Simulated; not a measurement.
# NaFeO2 (R-3m): how robust is the cRPA U?

Wanted: the sensitivity and cost of U and J for NaFeO2 (R-3m).

Program: an electronic-structure code. Level of theory: constrained RPA on PBEsol, plane waves, PAW. Results are calculated unless marked as measured.

Most raw output is cut from this account.

The database entry behind the starting cell differs from later determinations by our own check (an axis about 1.0 % short against later determinations), so it need not match the best structure at ambient conditions.

## 1. Starting point

It takes space group R-3m (No. 166, trigonal). Conventional cell: a = 3.019 Å, b = 3.019 Å, c = 15.934 Å, α = 90.00°, β = 90.00°, γ = 120.00°. Nearest to Na lie 6 O at 2.49 Å. Nearest to Fe lie 6 O at 1.95 Å. Nearest to O lie 3 Fe at 1.95 Å and 3 Na at 2.49 Å. Farther neighbours and most contacts between anions are not listed.

As a file:

```cif
data_structure
_symmetry_space_group_name_H-M 'P 1'
_symmetry_Int_Tables_number 1
_cell_length_a 5.5900
_cell_length_b 5.5900
_cell_length_c 5.5900
_cell_angle_alpha 31.330
_cell_angle_beta 31.330
_cell_angle_gamma 31.330
_cell_volume 41.92
loop_
_atom_site_label
_atom_site_type_symbol
_atom_site_fract_x
_atom_site_fract_y
_atom_site_fract_z
_atom_site_occupancy
Na1 Na 0.00000 0.00000 0.00000 1
Fe2 Fe 0.50000 0.50000 0.50000 1
O3 O 0.77800 0.77800 0.77800 1
O4 O 0.22200 0.22200 0.22200 1
```

The cell and positions come from the Crystallography Open Database and are kept as given unless a step says otherwise. The program's search for lower electronic states was switched off, so nothing shows that the state found is the lowest. The default PAW set here is soft_2. Its files were made with PBE.

## 2. Base: Fe t2g, bands v3 to v1, 6×6×6 mesh, medium accuracy

Constrained RPA screens the interaction with every transition except those inside the target bands, which a later many-body model would treat itself.

File input.yaml:

```yaml
crystal:
  lattice:
    - [-2.35498977, -2.35498977, -4.4895597]
    - [-2.35498977, -4.4895597, -2.35498977]
    - [-4.4895597, -2.35498977, -2.35498977]
  atoms:
    - { symbol: Na, position: [0.0, 0.0, 0.0] }
    - { symbol: Fe, position: [0.5, 0.5, 0.5] }
    - { symbol: O, position: [0.778, 0.778, 0.778] }
    - { symbol: O, position: [0.222, 0.222, 0.222] }
kpoints:
  mp_grid: { grid: [8, 8, 8] }
hamiltonian:
  xc: pbesol
scf:
  occupations: { method: gaussian, width: 0.08 }
  n_extra_bands: 19
  max_iter: 150
  lower_state_search: "off"
output:
  crpa:
    kmesh: [6, 6, 6]
    target_bands: [v3, v1]
    projections: [{ species: Fe, l: d, shell: 3, orbitals: [dxz, dyz, dxy] }]
  local_orbitals:
    kmesh: [6, 6, 6]
    orbitals: [{ species: Fe, l: d, shell: 3, orbitals: [dxz, dyz, dxy] }]
    window: { bands: [v3, v1] }
    seedname: lo
```

On the command line:

```sh
dft run input.yaml --threads 4 --pin off --max-ram 9216MiB --backend cpu --events-out ev --progress --plain --runs-dir out
```

It took 10 min on 4 threads of Arm Neoverse V1, shared host; peak memory 0.64 GiB; 38 min of CPU time.

This step gave:

| Quantity | Value |
| --- | --- |
| U | 3.113 eV |
| U prime (inter-orbital) | 2.094 eV |
| J | 0.4857 eV |
| bare V | 19.43 eV |
| bare J | 0.6841 eV |
| stated bound on U | 0.003241 eV |
| U over bare V | 0.1603 |
| electrons in the window | 5.000 |
| head of the constrained inverse dielectric matrix | 0.1645 |
| least eigenvalue of the projection's overlap | 0.6313 |
| target functions | 3 |
| bands in the sums | 38 |
| r.m.s. miss of the model bands | 0.009225 eV |
| width of the target bands | 1.187 eV |
| weight of the projected orbitals in the window | 0.8829 |

On the Fe t2g shell, screening brings the on-site interaction from 19.4 eV down to U = 3.11 eV.

## 3. Changed: 4×4×4 mesh

input.yaml, as its differences from that of step 2:

```diff
@@ -21,9 +21,4 @@
   crpa:
-    kmesh: [6, 6, 6]
+    kmesh: [4, 4, 4]
     target_bands: [v3, v1]
     projections: [{ species: Fe, l: d, shell: 3, orbitals: [dxz, dyz, dxy] }]
-  local_orbitals:
-    kmesh: [6, 6, 6]
-    orbitals: [{ species: Fe, l: d, shell: 3, orbitals: [dxz, dyz, dxy] }]
-    window: { bands: [v3, v1] }
-    seedname: lo
```

It took 72 s on 4 threads; peak memory 0.52 GiB.

This step gave:

| Item | Value |
| --- | --- |
| U | 3.165 eV |
| U prime (inter-orbital) | 2.147 eV |
| J | 0.4857 eV |
| bare V | 19.48 eV |
| bare J | 0.6851 eV |
| stated bound on U | 0.003560 eV |
| U over bare V | 0.1625 |
| electrons in the window | 5.000 |
| head of the constrained inverse dielectric matrix | 0.1636 |
| least eigenvalue of the projection's overlap | 0.6313 |
| target functions | 3 |
| bands in the sums | 38 |
| width of the target bands | 1.187 eV |
| weight of the projected orbitals in the window | 0.8829 |

On the Fe t2g shell, screening brings the on-site interaction from 19.5 eV down to U = 3.17 eV.

## 4. Changed: sums over states on smooth products

input.yaml, as its differences from that of step 3:

```diff
@@ -21,4 +21,8 @@
   crpa:
-    kmesh: [4, 4, 4]
+    kmesh: [6, 6, 6]
     target_bands: [v3, v1]
     projections: [{ species: Fe, l: d, shell: 3, orbitals: [dxz, dyz, dxy] }]
+    accuracy: sum_over_states
+    pair_densities: pseudo
+    n_empty_bands: 38
+    ecut_chi: 136
```

Run time: 79 s. Hardware: 4 threads; peak memory 0.55 GiB; 4.8 min of CPU time.

This variant gives U = 3.38 eV against 3.11 eV. It is a finite sum over empty states with no bound on its error and stays out of the table below.

## 5. Changed: smooth pair densities

input.yaml, as its differences from that of step 4:

```diff
@@ -24,5 +24,2 @@
     projections: [{ species: Fe, l: d, shell: 3, orbitals: [dxz, dyz, dxy] }]
-    accuracy: sum_over_states
     pair_densities: pseudo
-    n_empty_bands: 38
-    ecut_chi: 136
```

Run time: 10 min. Hardware: 4 threads; peak memory 0.59 GiB; 38 min of CPU time.

This step gave:

| Quantity | Value |
| --- | --- |
| U | 3.162 eV |
| U prime (inter-orbital) | 2.085 eV |
| J | 0.5114 eV |
| bare V | 19.43 eV |
| bare J | 0.6841 eV |
| stated bound on U | 0.001898 eV |
| U over bare V | 0.1627 |
| electrons in the window | 5.000 |
| head of the constrained inverse dielectric matrix | 0.1648 |
| least eigenvalue of the projection's overlap | 0.6313 |
| target functions | 3 |
| bands in the sums | 38 |
| width of the target bands | 1.187 eV |
| weight of the projected orbitals in the window | 0.8829 |

On the Fe t2g shell, screening brings the on-site interaction from 19.4 eV down to U = 3.16 eV.

## 6. Changed: one k-point

input.yaml, as its differences from that of step 5:

```diff
@@ -21,5 +21,4 @@
   crpa:
-    kmesh: [6, 6, 6]
+    kmesh: [1, 1, 1]
     target_bands: [v3, v1]
     projections: [{ species: Fe, l: d, shell: 3, orbitals: [dxz, dyz, dxy] }]
-    pair_densities: pseudo
```

Elapsed: 2.8 s, on 4 threads; peak memory 0.44 GiB; 9.1 s of CPU time.

The run ended normally, though the input holds a fault or crude settings.

The fault put into this input: one k-point. It printed U = 5.11 eV, which is no property of the model meant.

## 7. Side by side

Times are wall times on 4 threads of Arm Neoverse V1, shared host, good to a factor of about two.

| run | bare V (eV) | U (eV) | J (eV) | bound on U (eV) | width (eV) | time |
| --- | --- | --- | --- | --- | --- | --- |
| target window | 19.43 | 3.113 | 0.486 | 0.0032 | 1.19 | 10 min |
| 4×4×4 mesh | 19.48 | 3.165 | 0.486 | 0.0036 | 1.19 | 72 s |
| smooth pair densities | 19.43 | 3.162 | 0.511 | 0.0019 | 1.19 | 10 min |

## 8. What came out

```yaml
target_window: U 3.11 eV, J 0.49 eV
4x4x4_mesh: U 3.17 eV, J 0.49 eV
smooth_pair_densities: U 3.16 eV, J 0.51 eV
```

What this shows: 4×4×4 mesh moves U by +0.05 eV at 0.12 times the time. Smooth pair densities moves U by +0.05 eV. The printed bound covers the solver alone, not the mesh, and no denser mesh than the base was run. The parent state is non-magnetic and the interaction static (zero frequency); U depends on the window and the orbitals, so it belongs to this model alone. A model of the t2g bands alone assumes low spin; where the ion is high-spin, as for many Cr, Mn, Fe and Co compounds, the eg bands are needed too.

[Paths, hosts, dates, memory and timing lines, banners, echoed tables and standing remarks are left out of the program output.]

[Logs are printed without paths, hosts, clocks, repeated set-up lines and the standing remarks that a program may print on its own settings, such as how far it seeks lower states.]

[Runs of the session that timed out or met a known fault of the program may be left out.]

[Hosts, paths, dates, database ids (printed as entryN), source tags and the programs' standing remarks are cut or masked in the printed files.]
